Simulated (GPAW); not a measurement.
# Bands by layer and vacuum level of monolayer Nb2CS2, part 3 of 5

How far below the vacuum do the levels of monolayer Nb2CS2 lie, and where along the normal do they sit?

GPAW 26.7.0; DFT, LDA, PAW datasets of GPAW, plane waves, scalar-relativistic.

So far, work function, upper face (eV): step 3 (relaxation) 6.13.

### Step 4. Bands by layer

The main run: bands along the zone's path, the DOS and the planar potential.

The input, run.py:

```python
import json
import numpy as np
from ase import Atoms
from ase.parallel import paropen
from gpaw import GPAW, PW, FermiDirac, Mixer, MixerDif, setup_paths

atoms = Atoms(['S', 'Nb', 'C', 'Nb', 'S'],
              cell=[[3.274, 0.0, 0.0], [-1.637, 2.835367, 0.0], [0.0, 0.0, 20.262767]],
              scaled_positions=[[0.333333, 0.666667, 0.636574], [0.0, -0.0, 0.557086], [0.666667, 0.333333, 0.5], [0.333333, 0.666667, 0.442914], [0.0, -0.0, 0.363426]],
              pbc=(True, True, True))
params = dict(mode=PW(500),
              xc='LDA',
              kpts={'size': (12, 12, 1), 'gamma': True},
              occupations=FermiDirac(0.02),
              nbands=-8,
              maxiter=200,
              txt='gs.txt',
              mixer=Mixer(0.05, 8, 80))
atoms.calc = calc = GPAW(**params)
atoms.get_potential_energy()
ef = calc.get_fermi_level()
nk, ns = len(calc.get_ibz_k_points()), calc.get_number_of_spins()
out = dict(free=atoms.get_potential_energy(force_consistent=True), ef=ef, nel=calc.get_number_of_electrons(), cell=atoms.cell[:], frac=atoms.get_scaled_positions(wrap=False),
           eig=[[calc.get_eigenvalues(k, s) for k in range(nk)] for s in range(ns)], forces=atoms.get_forces(apply_constraint=False))
out['v'] = calc.get_electrostatic_potential().mean(axis=(0, 1))
out['site_potential'] = calc.get_atomic_electrostatic_potentials()
dos = calc.dos(shift_fermi_level=False)
e = ef + np.arange(-30, 12, 0.05)
out['e'], out['dos'] = e - ef, dos.raw_dos(e, width=0.12)
kpts = [[0.333333, 0.333333, 0.0], [0.316667, 0.316667, 0.0], [0.3, 0.3, 0.0], [0.283333, 0.283333, 0.0], ..., [0.35, 0.3, 0.0]]  # list cut here
bands = calc.fixed_density(kpts=kpts, symmetry='off', txt='bands.txt', convergence={'bands': -2})
out['band_e'] = [[bands.get_eigenvalues(k, s) for k in range(len(kpts))] for s in range(ns)]
bands.write('bands.gpw', mode='all')
with paropen('out.json', 'w') as f:
    json.dump(out, f, default=lambda a: a.tolist())
```

On the command line:

```sh
OMP_NUM_THREADS=1 mpirun -n 4 gpaw python run.py > run.log
```

Numbers of over 12 decimals in the logs are rounded to 6 here.

The program printed:

```text
__  _  _
 | _ |_)|_||  |
 |__||  | ||/\| - 26.7.0

units:  Angstrom and eV
cores:  4
OpenMP: True

Versions:

Paths:

Git-hashes:

OMP_NUM_THREADS: 1

Environment variables:
  GPAW_CPUPY:          False
  GPAW_DEBUG:          False
  GPAW_MPI_BACKEND:    cgpaw
  GPAW_MPI_OPTIONS:    None
  GPAW_NO_C_EXTENSION: False
  GPAW_NO_GPU_MPI:     False
  GPAW_TRACE:          False
  GPAW_USE_GPUS:       False

Input parameters:
  mode=PW(ecut=500.0),
  kpts=MonkhorstPack(size=(12, 12, 1), gamma=True),
  maxiter=200,
  mixer=Pulay(name='pulay', nmaxold=8, beta=0.05, weight=80, sigma=0.015, g_ss=None),
  nbands=-8,
  occupations=Occupations(name='fermi-dirac', width=0.02, fixmagmom=False),
  xc=XC(name='LDA')

Diagonalizing LCAO Hamiltonian
Converting LCAO to pw mode

         S

       Nb
            C
         Nb

       S

Atoms  # Å, Bohr magnetons
|   | symbol |         x |        y |         z |    initial magnetic moments |
|---|--------|-----------|----------|-----------|-----------------------------|
| 0 |      S | -0.000002 | 1.890246 | 12.898751 | ( 0.0000,  0.0000,  0.0000) |
| 1 |     Nb |  0.000000 | 0.000000 | 11.288104 | ( 0.0000,  0.0000,  0.0000) |
| 2 |      C |  1.637002 | 0.945121 | 10.131384 | ( 0.0000,  0.0000,  0.0000) |
| 3 |     Nb | -0.000002 | 1.890246 |  8.974663 | ( 0.0000,  0.0000,  0.0000) |
| 4 |      S |  0.000000 | 0.000000 |  7.364016 | ( 0.0000,  0.0000,  0.0000) |

Unit cell  # Å
| periodic |         x |        y |         z |   lengths |     angles |
|----------|-----------|----------|-----------|-----------|------------|
|      yes |  3.274000 | 0.000000 |  0.000000 |  3.274000 |  90.000000 |
|      yes | -1.637000 | 2.835367 |  0.000000 |  3.274000 |  90.000000 |
|      yes |  0.000000 | 0.000000 | 20.262767 | 20.262767 | 120.000002 |

Number of symmetries: 1
Symmetry operations  # r_c * U_cc + t_c -> r_c
|   | kind |            matrix            |
|---|------|------------------------------|
| 0 |  E   |  1, 0, 0,  0, 1, 0,  0, 0, 1 |

BZ-sampling:
  Number of BZ points: 144
  Number of IBZ points: 74

  Monkhorst-Pack size: [12, 12, 1]
  Monkhorst-Pack shift: [0.041667, 0.041667, 0.0]

K-points  # in reciprocal-cell coordinates
|     |                                coordinates |     weight |
|-----|--------------------------------------------|------------|
|   0 | ( -0.00000000,  -0.00000000,   0.00000000) | 0.00694444 |
|   1 | ( -0.00000000,   0.08333333,   0.00000000) | 0.01388889 |
|   2 | ( -0.00000000,   0.16666667,   0.00000000) | 0.01388889 |
|   3 | ( -0.00000000,   0.25000000,   0.00000000) | 0.01388889 |
|   4 | ( -0.00000000,   0.33333333,   0.00000000) | 0.01388889 |
|   5 | ( -0.00000000,   0.41666667,   0.00000000) | 0.01388889 |
|   6 | ( -0.00000000,   0.50000000,   0.00000000) | 0.00694444 |
|   7 | (  0.08333333,  -0.41666667,   0.00000000) | 0.01388889 |
|   8 | (  0.08333333,  -0.33333333,   0.00000000) | 0.01388889 |
|   9 | (  0.08333333,  -0.25000000,   0.00000000) | 0.01388889 |
| ... |                                            |            |
|  73 | (  0.50000000,   0.50000000,   0.00000000) | 0.00694444 |

Plane wave coefficients: 4842
Cutoff: 500.0 eV

Spin-components: 1 (collinear spins)
Bands:           29
Projectors:      27
Spin-degeneracy: 2
Datatype:        complex128

  Storage: CPU
  Wave functions: 161_756_896 bytes (40_439_224 per core)
  Projectors: 167_334_720 bytes (41_833_680 per core)

Parallelization:
  kpt:    4
  domain: 1
  band:   1

Density:
  Valence electrons: 42.0
  Components: 1
  Grid points: [ 18  18 105]
  Charge: 0.0  # |e|

Potential:
  Grid points: [ 18  18 105]

species:
  S:
    name:    Sulfur
    Z:       16.0
    valence: 6
    core:    10
    charge:  0.0  # [|e|]
    file:    S.LDA.gz
    compensation charges:
      type: gauss
      rc: 0.24  # [Å]
      lmax: 2
    cutoffs:
      filter: 1.77  # [Å]
      core: 1.66  # [Å]
    projectors
    | kind |    occ | energy [eV] | rcut [Å] |
    |------|--------|-------------|----------|
    |   3s |  2.000 |     -17.278 |    0.974 |
    |   3p |  4.000 |      -7.106 |    0.979 |
    |    s |        |       9.933 |    0.974 |
    |    p |        |      20.105 |    0.979 |
    |    d |        |       0.000 |    0.900 |

    Using partial waves for S as LCAO basis

  Nb:
    name:    Niobium
    Z:       41.0
    valence: 13
    core:    28
    charge:  0.0  # [|e|]
    file:    Nb.LDA.gz
    compensation charges:
      type: gauss
      rc: 0.40  # [Å]
      lmax: 2
    cutoffs:
      filter: 2.35  # [Å]
      core: 1.51  # [Å]
    projectors
    | kind |    occ | energy [eV] | rcut [Å] |
    |------|--------|-------------|----------|
    |   4s |  2.000 |     -58.430 |    1.323 |
    |   5s |  1.000 |      -4.193 |    1.323 |
    |   4p |  6.000 |     -34.616 |    1.323 |
    |   5p |  0.000 |      -1.221 |    1.323 |
    |   4d |  4.000 |      -3.208 |    1.244 |
    |    d |        |      24.003 |    1.244 |

    Using partial waves for Nb as LCAO basis

  C:
    name:    Carbon
    Z:       6.0
    valence: 4
    core:    2
    charge:  0.0  # [|e|]
    file:    C.LDA.gz
    compensation charges:
      type: gauss
      rc: 0.20  # [Å]
      lmax: 2
    cutoffs:
      filter: 1.14  # [Å]
      core: 1.14  # [Å]
    projectors
    | kind |    occ | energy [eV] | rcut [Å] |
    |------|--------|-------------|----------|
    |   2s |  2.000 |     -13.639 |    0.635 |
    |   2p |  2.000 |      -5.414 |    0.635 |
    |    s |        |      13.573 |    0.635 |
    |    p |        |      21.797 |    0.635 |
    |    d |        |       0.000 |    0.635 |

    Using partial waves for C as LCAO basis

Reference energy: -230259.030542  # eV

eigensolver:
  PPCG
  Converge bands: occupied
  niter=2

density mixing:
  Pulay-Mixer
  Linear mixing parameters: 0.05
  Old densities: 8
  Fourier metric: weight=80, sigma=0.015

occupation numbers:
  Fermi-Dirac:
    width: 0.0200  # eV

poisson solver:
  ecut: 4000.0  # eV

xc functional:
  name: None

Initialization done in: 1.950 s

convergence criteria:
- Maximum [total energy] change in last 3 cyles: 0.0005 eV / valence electron
- Maximum integral of absolute [dens]ity change: 0.0001 electrons / valence electron
- Maximum integral of absolute [eigenst]ate change: 4e-08 eV^2 / valence electron
maximum number of iterations: 200

SCF iterations
|iter     |     time |      energy | eigst |  dens |
|---------|----------|-------------|-------|-------|
|iter:   1|       0s |  -52.873630 | +0.23 |       |
|iter:   2|       4s |  -51.212242 | -1.25 | -0.87 |
|iter:   3|       8s |  -47.441719 | -0.24 | -0.93 |
|iter:   4|      12s |  -47.430757 | -1.69 | -1.39 |
|iter:   5|      16s |  -47.367025 | -2.83 | -1.39 |
|iter:   6|      20s |  -47.233056 | -1.74 | -1.44 |
|iter:   7|      24s |  -47.221333 | -2.66 | -1.80 |
|iter:   8|      28s |  -47.233998c| -2.40 | -1.96 |
|iter:   9|      32s |  -47.215461c| -3.01 | -2.05 |
|iter:  10|      36s |  -47.214396c| -3.72 | -2.47 |
|iter:  11|      41s |  -47.211721c| -3.57 | -2.51 |
|iter:  12|      45s |  -47.211729c| -5.34 | -3.46 |
|iter:  13|      49s |  -47.211731c| -6.22 | -3.55 |
|iter:  14|      53s |  -47.211732c| -5.96 | -3.60 |
|iter:  15|      57s |  -47.211733c| -7.22 | -4.21c|
|iter:  16|      61s |  -47.211732c| -7.34 | -4.25c|
|iter:  17|      63s |  -47.211732c| -7.54c| -4.29c|

Converged in 17 steps
SCF loop duration: 66.811 s (3.930 s/step)
Energy contributions relative to reference atoms: (reference = -230259.030542)

Energy contributions:
  Kinetic:          20.986399
  Coulomb:         -32.708120
  Zero:             -0.166904
  External:          0.000000
  Xc:              -35.320252
  Entropy:          -0.005712
  Spinorbit:         0.000000
  ----------------------------
  Free energy:     -47.214588
  Extrapolated:    -47.211732

dipole moment: (-15.517472, -17.028516, 0.000013)  # |e|*Ang

Fermi level: 0.323
Eigenvalues  # (at kpt = [-0.000, -0.000, 0.000])
| band index |      eig [eV] | occ [0-2] |
|------------|---------------|-----------|
|          0 |       -55.093 |     2.000 |
|        ... |               |           |
|         15 |        -1.778 |     2.000 |
|         16 |        -1.778 |     2.000 |
|         17 |        -1.543 |     2.000 |
|         18 |        -0.618 |     2.000 |
|         19 |        -0.618 |     2.000 |
|         20 |         0.262 |     1.907 |
|         21 |         0.283 |     1.763 |
|         22 |         0.283 |     1.763 |
|         23 |         1.828 |     0.000 |
|         24 |         1.828 |     0.000 |
|         25 |         2.473 |     0.000 |
|         26 |         3.244 |     0.000 |
|         27 |         3.244 |     0.000 |
|         28 |         5.244 |     0.000 |

No gap
No difference between direct/indirect transitions

Forces  # eV/Ang
|        x |        y |        z |
|----------|----------|----------|
|  0.00001 | -0.00001 | -0.12070 |  # S    0
|  0.00001 |  0.00000 |  0.23673 |  # Nb   1
| -0.00003 |  0.00002 |  0.00000 |  # C    2
|  0.00002 | -0.00002 | -0.23673 |  # Nb   3
| -0.00001 |  0.00001 |  0.12070 |  # S    4

Force computation time: 0.353  # s

timing:  # [seconds]
  Total:  108.314  # ━━━━━━━━━━━━━━━━━━━━━━━━━━━━━━━━━━━━━━━━━━━━━━━━━━━━━━━━
  Init:     1.626  # ━
  SCF:     66.811  # ━━━━━━━━━━━━━━━━━━━━━━━━━━━━━━━━━━╸
  Forces:   0.353  #

Max RSS: 355.062  # MiB
```

It took 1.8 min on 4 MPI ranks of Arm Neoverse V2, shared host; 7.3 min of CPU time.

Numbers from this step:

| Quantity | Value |
| --- | --- |
| free energy | -47.21 eV |
| Fermi energy | 0.3228 eV |
| work function, upper face | 5.834 eV |
| work function, lower face | 5.834 eV |
| DOS at the Fermi level | 2.492 states/eV/cell |

A(k,E), total over k along the path and E. Zero: Fermi level.

Ten even steps from '0' (0.03 eV⁻¹) to '9' (5.73 eV⁻¹), each cell a mean:
```
553223566432113335554455421355
013555444312321332123312233210
011000222355555332244554544300
210000012101111012332100001342
631000000220002333210000000016
024431001235554210000000000021
000134553223432000000000000200
000000012212432210000000012000
000000002354245444222222210000
000000243553444445664322100000
000135434434543443335666652000
123432553221012123311111244421
975554113442113421121000012579
566410132101210022102433334565
011344520000000013444466677410
455556332233333223576433321454
643333432232223322211232222236
233322233100000023220000001132
000000001210001210012100002200
000000000012221000000122221000
000000000000000000000000000000
000000000000000000000000000000
```
Columns: k along the path (Å⁻¹) from 0 to 3.03; rows upwards: E (eV) from -7.7 to 2.75.

A(k,E), top over k along the path and E. Zero: Fermi level.

Ten even steps from '0' (0.01 eV⁻¹) to '9' (2.38 eV⁻¹), each cell a mean:
```
442112454321012234443233211234
002334333211111221112211122100
011000121234444222223333333100
110000002100100012221000000231
420000000120002222100000000014
013321001234553210000000000010
000123332123332000000000000100
000000011111221210000000011000
000000002343134433222222210000
000000243443334345654322100000
000135434434543443335667652000
123433553121012123211111245421
975554112432113421121000002579
355310122101210022102322223443
001122310000000002332344454210
443344211111111111254311111244
432222211111011111101233322224
111110011000000011110000000111
000000000110000110001100001100
000000000001111000000011110000
000000000000000000000000000000
000000000000000000000000000000
```
Columns: k along the path (Å⁻¹) from 0 to 3.03; rows upwards: E (eV) from -7.7 to 2.75.

A(k,E), middle over k along the path and E. Zero: Fermi level.

Ten even steps from '0' (0.01 eV⁻¹) to '9' (2.11 eV⁻¹), each cell a mean:
```
543223565342124234444477622355
014655444313431332123422244210
022000222355555332344665656410
220000012101110012343100001463
841000000220002333310000000028
035531001223333210000000000021
000134553223332000000000000200
000000012213631210000000012000
000000001135245333111111110000
000000011332223222332111000000
000012112212221221112222210000
001111221110001111100000011110
432111012320002221021000001234
665310122000000011102344333456
012466531000000012335677899510
245555445556765555797655532442
853235643455455444311110111248
344443354100000134431000000143
000000001320002320013200002300
000000000013332000000233331000
000000000000000000000000000000
000000000000000000000000000000
```
Columns: k along the path (Å⁻¹) from 0 to 3.03; rows upwards: E (eV) from -7.7 to 2.75.

Peaks of A(k,E) at the labelled points: for each region the eleven nearest the zero at most, each over 6 % of that point's highest, and the highest may be left out; weight and spread sum the levels within three half widths or 0.3 eV, so near peaks share levels. Peaks of the spectral function, the first 40 of 73 rows:

| point | weight on | E (eV) | A (1/eV) | weight near the peak | rms spread of levels (eV) |
| --- | --- | --- | --- | --- | --- |
| K | total | -5.26 | 6.787 | 2 | 0 |
| K | total | -4.86 | 5.798 | 2 | 0.044 |
| K | total | -3.62 | 4.412 | 3 | 0.123 |
| K | total | -3.36 | 8.444 | 5 | 0.159 |
| K | total | -3.2 | 8.259 | 4 | 0.087 |
| K | total | 0.74 | 9.58 | 3 | 0.001 |
| K | total | 2.6 | 6.574 | 2 | 0 |
| K | top | -5.26 | 1.19 | 0.315 | 0 |
| K | top | -4.86 | 2.523 | 0.911 | 0.044 |
| K | top | -3.34 | 3.366 | 1.867 | 0.132 |
| K | top | -3.2 | 3.554 | 1.691 | 0.086 |
| K | top | 0.74 | 2.568 | 0.803 | 0.001 |
| K | top | 2.6 | 2.095 | 0.635 | 0 |
| K | middle | -5.26 | 4.407 | 1.37 | 0 |
| K | middle | -4.88 | 0.755 | 0.178 | 0.043 |
| K | middle | -3.62 | 2.286 | 1.053 | 0.127 |
| K | middle | -3.36 | 1.741 | 1.266 | 0.17 |
| K | middle | 0.74 | 4.445 | 1.394 | 0.001 |
| K | middle | 2.6 | 2.384 | 0.73 | 0 |
| Γ | total | -6.5 | 3.217 | 1 | 0 |
| Γ | total | -4.82 | 6.376 | 2 | 0 |
| Γ | total | -3.52 | 3.275 | 1 | 0 |
| Γ | total | -2.1 | 6.959 | 3 | 0.111 |
| Γ | total | -1.88 | 4.33 | 3 | 0.111 |
| Γ | total | -0.94 | 6.594 | 2 | 0 |
| Γ | total | -0.04 | 9.567 | 3 | 0.01 |
| Γ | total | 1.5 | 6.5 | 2 | 0 |
| Γ | total | 2.14 | 3.391 | 1 | 0 |
| Γ | top | -6.5 | 0.851 | 0.265 | 0 |
| Γ | top | -4.82 | 0.97 | 0.301 | 0 |
| Γ | top | -3.52 | 1.44 | 0.445 | 0 |
| Γ | top | -2.1 | 2.894 | 1.235 | 0.11 |
| Γ | top | -1.88 | 1.728 | 1.235 | 0.11 |
| Γ | top | -0.94 | 1.585 | 0.471 | 0 |
| Γ | top | -0.04 | 3.606 | 1.132 | 0.009 |
| Γ | top | 1.5 | 2.09 | 0.644 | 0 |
| Γ | top | 2.14 | 0.802 | 0.229 | 0 |
| Γ | middle | -6.5 | 1.516 | 0.471 | 0 |
| Γ | middle | -4.82 | 4.436 | 1.399 | 0 |
| Γ | middle | -3.52 | 0.395 | 0.111 | 0 |

The planar mean, electrostatic potential oscillates, so the rows of the table below give means over windows of 1.64 Å about each position, cut where the curve ends. Its maxima inside the range that stand out by 2 % of the span (Å: eV): 8.1: -5.18, 9.7: -8.97, 10.5: -8.97, 12.2: -5.18. Its minima: 7.3: -17.1, 9.0: -21.3, 10.1: -12.1, 11.3: -21.3, 12.9: -17.1.

From the Fermi level. The planar mean, electrostatic potential by z; means over each step:

z (Å), planar mean, electrostatic potential (eV) and a bar from the least value:
```
     0.82        5.8 ##############################
     2.46        5.8 ##############################
     4.10        5.8 ##############################
     5.74        5.1 #############################
     7.38       -8.5 #########
     9.02      -14.2 
    10.66      -13.8 #
    12.30      -11.3 ####
    13.94        1.6 ########################
    15.58        5.8 ##############################
    17.22        5.8 ##############################
    18.86        5.8 ##############################
```

The DOS has structure finer than the step of the table below, so its rows give means over 0.5 eV, whole bins alone (the curve runs from -15 to 2.6 eV). Peaks (eV: height): -12.40: 4.87, -11.00: 4.51, -5.20: 4.67, -4.50: 7.29, -3.00: 4.12, -2.10: 5.22, 2.10: 5.19.

DOS against E, zero at the Fermi level; means over each step:

E (eV), DOS (states/eV/cell) and a bar:
```
    -14.5       0.00 
    -14.0       0.07 
    -13.5       0.72 ###
    -13.0       1.72 ########
    -12.5       3.83 ###################
    -12.0       1.66 ########
    -11.5       0.08 
    -11.0       3.26 ################
    -10.5       0.66 ###
    -10.0       0.00 
     -9.5       0.00 
     -9.0       0.00 
     -8.5       0.00 
     -8.0       0.00 
     -7.5       0.00 
     -7.0       0.02 
     -6.5       0.79 ####
     -6.0       1.52 #######
     -5.5       2.44 ############
     -5.0       3.58 #################
     -4.5       6.17 ##############################
     -4.0       4.24 #####################
     -3.5       3.39 ################
     -3.0       3.63 ##################
     -2.5       4.39 #####################
     -2.0       4.16 ####################
     -1.5       2.05 ##########
     -1.0       1.68 ########
     -0.5       1.46 #######
      0.0       1.60 ########
      0.5       1.38 #######
      1.0       1.61 ########
      1.5       2.83 ##############
      2.0       4.53 ######################
```

Electrostatic potential energy averaged over the atom's compensation charge by atom:

| atom | electrostatic potential energy averaged over the atom's compensation charge (eV) |
| --- | --- |
| S1 | -186 |
| Nb2 | -97 |
| C3 | -138 |
| Nb4 | -97 |
| S5 | -186 |

States with weight above 0.08 nearest the zero at K of the zone, within the window kept, -6.7 to 2.8 eV (levels that the program groups as degenerate share a row):

| E (eV) | weight, total | weight, top | weight, middle |
| --- | --- | --- | --- |
| -5.26 | 2.00 | 0.32 | 1.37 |
| -4.90 | 1.00 | 0.46 | 0.07 |
| -4.81 | 1.00 | 0.45 | 0.11 |
| -3.62 | 1.00 | 0.18 | 0.65 |
| -3.36 | 2.00 | 0.80 | 0.41 |
| -3.19 | 2.00 | 0.89 | 0.21 |
| 0.74 | 1.00 | 0.33 | 0.35 |
| 0.74 | 2.00 | 0.48 | 1.04 |
| 2.61 | 2.00 | 0.64 | 0.73 |

States with weight above 0.08 nearest the zero at Γ of the zone, within the window kept, -6.7 to 2.8 eV (levels that the program groups as degenerate share a row):

| E (eV) | weight, total | weight, top | weight, middle |
| --- | --- | --- | --- |
| -6.50 | 1.00 | 0.27 | 0.47 |
| -4.83 | 2.00 | 0.30 | 1.40 |
| -3.51 | 1.00 | 0.45 | 0.11 |
| -2.10 | 2.00 | 0.84 | 0.32 |
| -1.87 | 1.00 | 0.40 | 0.21 |
| -0.94 | 2.00 | 0.47 | 1.06 |
| -0.06 | 1.00 | 0.30 | 0.40 |
| -0.04 | 2.00 | 0.83 | 0.34 |
| 1.50 | 2.00 | 0.64 | 0.71 |
| 2.15 | 1.00 | 0.23 | 0.54 |

States with weight above 0.08 nearest the zero at M of the zone, within the window kept, -6.7 to 2.8 eV (levels that the program groups as degenerate share a row):

| E (eV) | weight, total | weight, top | weight, middle |
| --- | --- | --- | --- |
| -3.97 | 1.00 | 0.19 | 0.62 |
| -3.84 | 1.00 | 0.33 | 0.35 |
| -2.35 | 1.00 | 0.47 | 0.07 |
| -2.20 | 1.00 | 0.41 | 0.19 |
| -1.99 | 1.00 | 0.40 | 0.20 |
| -1.29 | 1.00 | 0.39 | 0.22 |
| 1.61 | 1.00 | 0.30 | 0.41 |
| 1.81 | 1.00 | 0.25 | 0.50 |
| 2.54 | 1.00 | 0.29 | 0.42 |
| 2.66 | 1.00 | 0.22 | 0.57 |

The largest force component on a free atom is 0.237 eV/Å, so the geometry isn't quite at rest for these settings. The work function differs by 0.30 eV from that of the relaxation's coarser mesh, a measure of the mesh error.

[end of part 3 of 5]

[Logs are printed without paths, hosts, clocks, repeated set-up lines and the standing remarks that a program may print on its own settings, such as how far it seeks lower states.]

[Hosts, paths, dates, database ids (printed as entryN), source tags and the programs' standing remarks are cut or masked in the printed files.]

[Maps of the electrostatic potential energy from the unnamed code leave out the sawtooth potential of an applied field or a dipole correction, so their vacuum need not be flat; work functions include it.]
